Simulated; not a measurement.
# Formation energy and levels of the hydrogen on a lattice site H_O in SiO2 (P3_121)

Charge states of H_O in SiO2 (P3_121), set against the band edges. Model: a cell of 72 host atoms with 1 O taken out and 1 H put in.

Method: place-levels on r2SCAN runs: charge-transition levels and formation energies with image-charge correction and potential alignment at the atomic sites; PAW set soft_1.

## Step 1: Set-up

The cell holds 72 atoms: 24 Si, 47 O and 1 H. Cell: a = 9.842 Å, b = 9.842 Å, c = 10.833 Å, α = 90.0°, β = 90.0°, γ = 120.0°. It derives from SiO2 (space group P3_121). Nearest the centre at fractional (0.293, 0.428, 0.559): H14 at 0.00 Å, Si10 at 1.61 Å, Si30 at 1.62 Å, O16 at 2.62 Å, O34 at 2.62 Å, O9 at 2.62 Å, O35 at 2.64 Å, O4 at 2.65 Å.

Screening for the image-charge correction: ε∞ = (2.49, 2.49, 2.52), ε0 = (4.64, 4.64, 4.86), computed on the host (DFPT, PBEsol, on the r2SCAN cell), and a cell off the functional's own equilibrium shifts the ionic part.

The cell's shortest repeat is 9.8 Å.

## Step 2: Charge states

Levels follow from differences of total energies between charge states, each relaxed by itself.

Each atom starts 0.05 Å or so off its site in a random direction. Forces are taken at one point at (¼, ¼, ¼). The cell holds 1 electron more than the neutral one, with a uniform background that keeps it neutral on the whole.

The sampling was tested on the host first: at the k-points planned (1x1x1 shifted 0.25 0.25 0.25) its energy lies 0.000 eV an atom from the dense-mesh value, under the bound of 0.02 eV set for this test; that bounds the host's error, not the defect's.

One state's input; the others differ in charge, spin, start and seed, and in occupations where the table says so.

Contents of qm1.relax/input.yaml:

```yaml
crystal:
  lattice:
    - [9.84220413, 0.0, 0.0]
    - [-4.92110207, 8.52359881, 0.0]
    - [0.0, 0.0, 10.83306953]
  atoms:
    - { symbol: Si, position: [0.26551436, 0.26551436, 0.0] }
    - { symbol: Si, position: [0.0, 0.23448564, 0.33333333] }
[... 1 atom line left out ...]
    - { symbol: O, position: [0.13451903, 0.2066065, 0.39229212] }
[... 4 atom lines left out ...]
    - { symbol: O, position: [0.42791253, 0.2933935, 0.44104122] }
    - { symbol: Si, position: [0.26551436, 0.26551436, 0.5] }
    - { symbol: Si, position: [0.0, 0.23448564, 0.83333333] }
[... 2 atom lines left out ...]
    - { symbol: H, position: [0.2933935, 0.42791253, 0.55895878] }
    - { symbol: O, position: [0.07208747, 0.36548097, 0.72562545] }
    - { symbol: O, position: [0.2066065, 0.13451903, 0.60770788] }
[... 9 atom lines left out ...]
    - { symbol: O, position: [0.36548097, 0.57208747, 0.27437455] }
    - { symbol: O, position: [0.42791253, 0.7933935, 0.44104122] }
    - { symbol: Si, position: [0.26551436, 0.76551436, 0.5] }
[... 1 atom line left out ...]
    - { symbol: Si, position: [0.23448564, 0.5, 0.66666667] }
[... 3 atom lines left out ...]
    - { symbol: O, position: [0.2066065, 0.63451903, 0.60770788] }
    - { symbol: O, position: [0.36548097, 0.57208747, 0.77437455] }
[... 9 atom lines left out ...]
    - { symbol: O, position: [0.92791253, 0.2933935, 0.44104122] }
[... 5 atom lines left out ...]
    - { symbol: O, position: [0.57208747, 0.36548097, 0.72562545] }
[... 4 atom lines left out ...]
    - { symbol: Si, position: [0.5, 0.73448564, 0.33333333] }
[... 1 atom line left out ...]
    - { symbol: O, position: [0.63451903, 0.7066065, 0.39229212] }
[... 6 atom lines left out ...]
    - { symbol: Si, position: [0.5, 0.73448564, 0.83333333] }
[... 4 atom lines left out ...]
    - { symbol: O, position: [0.7066065, 0.63451903, 0.60770788] }
[... 1 atom line left out ...]
    - { symbol: O, position: [0.92791253, 0.7933935, 0.94104122] }
  host:
    repeats: [2, 2, 2]
    atoms:
      - { symbol: Si, position: [0.53102872, 0.53102872, 0.0] }
      - { symbol: Si, position: [0.0, 0.46897128, 0.66666667] }
      # ... 7 more atoms of the perfect host
total_charge: -1
basis:
  ecutwfc: 500
  xc_grid: 2
hamiltonian:
  xc: r2scan
  pseudopotentials: { kind: paw, paw: { folder: soft_1 } }
kpoints:
  mp_grid: { grid: [1, 1, 1], shift: [0.25, 0.25, 0.25] }
scf:
  occupations: { method: fixed }
  max_iter: 60
output:
  forces: true
  charged_corrections:
    epsilon: [2.49, 2.49, 2.52]
    static_epsilon: [4.64, 4.64, 4.86]
    defect_position: [0.293394, 0.427913, 0.558959]
relax:
  f_tol: 0.02
  max_steps: 80
  random_displacement: { amplitude: 0.05, seed: 5507 }
checkpoint:
  write: "../qm1.relax.run"
  compress: false
  write_wavefunctions: true
  write_every: 100000
```

Run with:

```bash
> dft run input.yaml --threads 8 --pin off --max-ram 22609MiB --backend cpu --events-out ev --progress --plain --runs-dir out
```

The relaxed structure is kept and the sampling changed to a 2×2×2 shifted mesh.

The run of this state that the levels use, under r2SCAN:

Contents of qm1.point/input.yaml:

```yaml
crystal:
  checkpoint: "../qm1.relax.run"
  host: checkpoint
total_charge: -1
basis:
  ecutwfc: 500
  xc_grid: 2
hamiltonian:
  xc: r2scan
  pseudopotentials: { kind: paw, paw: { folder: soft_1 } }
kpoints:
  mp_grid: { grid: [2, 2, 2], shift: [0.5, 0.5, 0.5] }
scf:
  occupations: { method: fermi_dirac, width: 0.01 }
  max_iter: 60
output:
  forces: true
  eigenvalues: true
  charged_corrections:
    epsilon: [2.49, 2.49, 2.52]
    static_epsilon: [4.64, 4.64, 4.86]
    defect_position: [0.293394, 0.427913, 0.558959]
  eigenstates: { localisation: true }
  populations: true
  band_densities: [{ bands: [v1, v1] }, { bands: [c1, c1] }]
  write_density: true
  write_potential: true
  volumetric_format: npy
checkpoint:
  read: "../qm1.relax.run"
  write: "../qm1.point.run"
  compress: false
  write_wavefunctions: false
  write_every: 100000
```

Relaxations under r2SCAN at one point at (¼, ¼, ¼); times on 8 threads of Arm Neoverse V2, shared host:

| charge | moment (μB) | occupations | outcome | steps | largest displacement against the far atoms (Å) | time |
| --- | --- | --- | --- | --- | --- | --- |
| −1 | 0 | fixed | converged | 32 | 1.44 | 4.7 min |
| 0 | 1 | fixed | converged | 18 | 0.42 | 5.9 min |
| +1 | 0 | fixed | converged | 7 | 0.27 | 77 s |
| +2 | 1 | fixed | converged | 12 | 0.25 | 6.1 min |

Single points under r2SCAN at a 2×2×2 shifted mesh; times on 8 threads of Arm Neoverse V2, shared host:

| charge | moment (μB) | occupations | outcome | time |
| --- | --- | --- | --- | --- |
| −1 | 0 | fermi-dirac | converged | 65 s |
| 0 | 1 | fermi-dirac | converged | 2.3 min |
| +1 | 0 | fermi-dirac | converged | 64 s |
| +2 | 1 | fermi-dirac | converged | 5 min |

Distances (Å) from H14 to the nearest atoms after relaxation with r2SCAN:

| charge | moment (μB) | 1. | 2. | 3. | 4. | 5. | 6. |
| --- | --- | --- | --- | --- | --- | --- | --- |
| −1 | 0 | Si 1.52 | O 2.24 | O 2.42 | O 2.43 | O 2.60 | Si 2.68 |
| 0 | 1 | Si 1.47 | Si 2.24 | O 2.49 | O 2.51 | O 2.53 | O 3.05 |
| +1 | 0 | Si 1.63 | Si 1.68 | O 2.50 | O 2.53 | O 2.54 | O 2.54 |
| +2 | 1 | Si 1.63 | Si 1.68 | O 2.50 | O 2.53 | O 2.53 | O 2.54 |

## Step 3: Levels against the band edges, r2SCAN

A charged cell interacts with its images and the background, and its potential has another zero than the host's. place-levels removes the first by a point-charge model, screened by the static dielectric constant since the ions have relaxed around the charge, and the second by comparing potentials at atoms far from the defect.

The host is a run of the defect-free crystal in the same cutoffs, grids and k-points, so that basis and sampling errors cancel in part in the differences. The host is run in a cell of 9 atoms on a matching mesh. Its band edges are searched through the zone by a band path, so the gap is smaller than, or equal to, that on the mesh. Chemical potentials are energies per atom of O (O2 molecule) and H (H2 molecule), run with the same functional and cutoff.

Contents of levels.point.yaml:

```yaml
host:
  run: host.point.run
states: [qm1.point.run, q0_M1.point.run, qp1.point.run, qp2_M1.point.run]
geometry_from:
  qm1.point.run: qm1.relax.run
  q0_M1.point.run: q0_M1.relax.run
  qp1.point.run: qp1.relax.run
  qp2_M1.point.run: qp2_M1.relax.run
  host.point.run: host.relax.run
chemical_potentials:
  O:
    energy: -565.989614
    dataset: <sha256 of the dataset>
  H:
    energy: -15.945394
    dataset: "<sha256 of the dataset>"
epsilon: [2.49, 2.49, 2.52]
static_epsilon: [4.64, 4.64, 4.86]
vertical:
  - { from: qm1.point.run, to: qm1.point_neutral.run }
  - { from: qp1.point.run, to: qp1.point_neutral.run }
  - { from: qp2_M1.point.run, to: qp2_M1.point_neutral.run }
```

Run with:

```bash
> dft place-levels levels.point.yaml -- --threads 8 --pin off --max-ram 22609MiB
```

Numbers of over 12 decimals in the logs are rounded to 6 here.

What it wrote:

```text
[... repeated set-up lines and file paths are left out, and long positions are rounded to six places ...]
(+2/+1) 0.000 eV above the valence edge (-0.757 eV without the band-filling correction), 6.602 eV under the conduction edge
(+1/0) 4.099 eV above the valence edge, 2.502 eV under the conduction edge
(0/-1) 4.515 eV above the valence edge, 2.086 eV under the conduction edge
formation energy of charge +2: +3.016 eV with the Fermi level at the valence edge
formation energy of charge +1: +3.016 eV with the Fermi level at the valence edge
formation energy of charge 0: +7.115 eV with the Fermi level at the valence edge
formation energy of charge -1: +11.630 eV with the Fermi level at the valence edge
vertical -1 to 0: no energy, since no alignment is typed
  the change from vertical[0].from (qm1.point.run) to vertical[0].to (qm1.point_neutral.run): by its potential at epsilon [2.49, 2.49, 2.52] it stands at 0.290 0.385 0.541, with an rms radius of about 1.7 Å (0.7 1.0 1.2 Å across the planes of the cell's [...]
vertical +1 to 0: no energy, since no alignment is typed
  the change from vertical[1].from (qp1.point.run) to vertical[1].to (qp1.point_neutral.run): by its potential at epsilon [2.49, 2.49, 2.52] it stands at 0.271 0.392 0.581, with an rms radius of about 1.7 Å (0.5 1.2 1.2 Å across the planes of the cell's [...]
vertical +2 to 0: no energy, since no alignment is typed
  the change from vertical[2].from (qp2_M1.point.run) to vertical[2].to (qp2_M1.point_neutral.run): by its potential at epsilon [2.49, 2.49, 2.52] it stands at 0.266 0.410 0.577, with an rms radius of about 3.8 Å (2.0 2.0 2.6 Å across the planes of the cell's [...]
  edges by r2scan, gap 6.602 eV; the host is sampled to repeats of 19.68 Å
  the defect's cells are sampled to repeats of 19.68 Å, like sampling
  charge +2: -42172.6066 eV with its correction of +1.041 eV, at epsilon [4.64, 4.64, 4.86], aligned at sites: -0.3752 eV, mean over 36 atomic sites at or beyond 4.92 Å from the defect at [0.2934, 0.4279, 0.5590], with -0.007671 for the charge's moments and [...]
  states[3] (qp2_M1.point.run): levels filled in part (TS 0.011 eV): its energy is of no whole electron's
  charge +1: -42171.3531 eV with its correction of +0.339 eV, at epsilon [4.64, 4.64, 4.86], aligned at sites: -0.1094 eV, mean over 36 atomic sites at or beyond 4.92 Å from the defect at [0.2934, 0.4279, 0.5590], with +0.000137 for the charge's moments and [...]
  charge 0: +0.000 eV for its dipole among its images, +0.000 omitted
  charge -1: -42158.7181 eV with its correction of +0.445 eV, at epsilon [4.64, 4.64, 4.86], aligned at sites: +0.0034 eV, mean over 36 atomic sites at or beyond 4.92 Å from the defect at [0.2934, 0.4279, 0.5590], with +0.004385 for the charge's moments and [...]
  of states[3] (qp2_M1.point.run): it parts from the run at its places by a charge that spreads by about 2 Å along one vector (1.5 Å or more is wide), by its potential at epsilon [2.49, 2.49, 2.52], taken for that of held ions (one typed too small widens it), [...]
  of states[2] (qp1.point.run): its displacements don't fall off away from the defect: farther atoms stand 0.029 Å off the host's places. [...]
  of states[1] (q0_M1.point.run): its displacements don't fall off away from the defect: farther atoms stand 0.038 Å off the host's places. [...]
  of states[0] (qm1.point.run): its displacements don't fall off away from the defect: farther atoms stand 0.082 Å off the host's places. [...]
  of vertical[0].from (qm1.point.run): its displacements don't fall off away from the defect: farther atoms stand 0.082 Å off the host's places. [...]
  of vertical[0].to (qm1.point_neutral.run): its displacements don't fall off away from the defect: farther atoms stand 0.082 Å off the host's places. [...]
  of vertical[1].from (qp1.point.run): its displacements don't fall off away from the defect: farther atoms stand 0.029 Å off the host's places. [...]
  of vertical[1].to (qp1.point_neutral.run): its displacements don't fall off away from the defect: farther atoms stand 0.029 Å off the host's places. [...]
  vertical[2].from (qp2_M1.point.run): levels filled in part (TS 0.011 eV): its energy is of no whole electron's
  of vertical[2].from (qp2_M1.point.run): its displacements don't fall off away from the defect: farther atoms stand 0.024 Å off the host's places. [...]
  of vertical[2].to (qp2_M1.point_neutral.run): its displacements don't fall off away from the defect: farther atoms stand 0.024 Å off the host's places. [...]
```

The job ended after 1.1 s (8 threads of Arm Neoverse V2, shared host).

Under r2SCAN the gap is 6.60 eV, (+2/+1) 0.00 (with band filling), (+1/0) 4.10, (0/−1) 4.52 eV.

Levels between the charges placed, in eV above the valence top:

|  | gap (eV) | (+2/+1) | (+1/0) | (0/−1) |
| --- | --- | --- | --- | --- |
| r2SCAN | 6.60 | 0.00 | 4.10 | 4.52 |

Corrections by state:

| charge | moment (μB) | image terms and alignment (eV) | band filling (eV) | ε used | over the lowest of its charge, as the program ranks them, band filling apart (eV) |
| --- | --- | --- | --- | --- | --- |
| +2 | 1.0 | 1.041 | -0.757 | principal values (4.64, 4.64, 4.86) | 0.000 |
| +1 | 0.0 | 0.339 | - | principal values (4.64, 4.64, 4.86) | 0.000 |
| 0 | 1.0 | 0.000 | - | - | 0.000 |
| −1 | 0.0 | 0.445 | - | principal values (4.64, 4.64, 4.86) | 0.000 |

The charged structures listed were also run neutral, and place-levels reads from each pair, by the potential or the spins, how wide the charge is by which they differ; that can be the carrier of either run.

| charge | rms radius (Å) | spread where it is widest against the cell (Å) | wide from (Å) | reading |
| --- | --- | --- | --- | --- |
| +2 | 3.8 | 2.04 | 1.48 | wide |
| +1 | 1.7 | 1.21 | 1.48 | narrow |
| −1 | 1.7 | 1.03 | 1.48 | narrow |

The neutral runs of these pairs need not share the spin of the lowest neutral state, and very wide values only mean spread over the cell.

From the program's caveats on the states, each cut to its opening words:

- charge +2 (1 μB): it parts from the run at its places by a charge that spreads by about 2 Å along one vector (1.5 Å or more is wide), by its potential at epsilon [2.49, 2.49, [...]
- charge +2 (1 μB): a band-filling correction moves a carrier to the host's band edge, which changes its energy by -0.757 eV
- charge +2 (1 μB): its alignment with the host at atomic sites is doubtful: the mean over the far sites moves by +0.1269 eV from their farther parts to their nearer, more than [...]
- charge +2 (1 μB): its displacements don't fall off away from the defect: farther atoms stand 0.024 Å off the host's places
- charge +2 (1 μB), 0 (1 μB): flagged: stability check not made
- charge +1: its displacements don't fall off away from the defect: farther atoms stand 0.029 Å off the host's places
- charge 0 (1 μB): its displacements don't fall off away from the defect: farther atoms stand 0.038 Å off the host's places
- charge −1: its displacements don't fall off away from the defect: farther atoms stand 0.082 Å off the host's places

The host's formation energy from the elements is -3.018 eV per atom; it sets how far the chemical potentials can move.

Limit set by the element alone; other compounds of these elements are not counted. Chemical potentials from the elements' reference states: O 0.00 eV, Si -9.06 eV, H 0.00 eV. Formation energies (O-rich), with the Fermi level at the valence top and at the conduction bottom (gap 6.60 eV):

| charge | at valence top (eV) | at conduction bottom (eV) | correction included (eV) |
| --- | --- | --- | --- |
| +2 | 3.02 | 16.22 | 0.28 |
| +1 | 3.02 | 9.62 | 0.34 |
| 0 | 7.11 | 7.11 | 0.00 |
| −1 | 11.63 | 5.03 | 0.44 |

```tsv
Fermi level (eV)	lowest formation energy (eV)
0.00	3.02
0.60	3.62
1.20	4.22
1.80	4.81
2.40	5.41
3.00	6.01
3.60	6.62
4.20	7.11
4.80	6.83
5.40	6.23
6.00	5.63
6.60	5.03
```

Limit set by the element alone; other compounds of these elements are not counted. Chemical potentials from the elements' reference states: Si 0.00 eV, O -4.53 eV, H 0.00 eV. Formation energies (Si-rich), with the Fermi level at the valence top and at the conduction bottom (gap 6.60 eV):

| charge | at valence top (eV) | at conduction bottom (eV) | correction included (eV) |
| --- | --- | --- | --- |
| +2 | -1.51 | 11.69 | 0.28 |
| +1 | -1.51 | 5.09 | 0.34 |
| 0 | 2.59 | 2.59 | 0.00 |
| −1 | 7.10 | 0.50 | 0.44 |

```
Fermi level (eV)  lowest formation energy (eV)
            0.00                         -1.51
            0.60                         -0.91
            1.20                         -0.31
            1.80                          0.29
            2.40                          0.89
            3.00                          1.49
            3.60                          2.09
            4.20                          2.59
            4.80                          2.30
            5.40                          1.70
            6.00                          1.10
            6.60                          0.50
```

(Continued in part 2 of 2.)

[Logs are printed without paths, hosts, clocks, repeated set-up lines and the standing remarks that a program may print on its own settings, such as how far it seeks lower states.]

[Hosts, paths, dates, database ids (printed as entryN), source tags and the programs' standing remarks are cut or masked in the printed files.]

[Where a table of states has a column of steps, it counts the stored structures, which are thinned; the runs took as many ionic steps or more.]

[A defect's name tells the site on which it was built; relaxed atoms can leave that site.]

[For some hosts the program warned that the k-mesh of the response run may be too coarse for force constants and the static dielectric constant; such warnings are not shown here.]
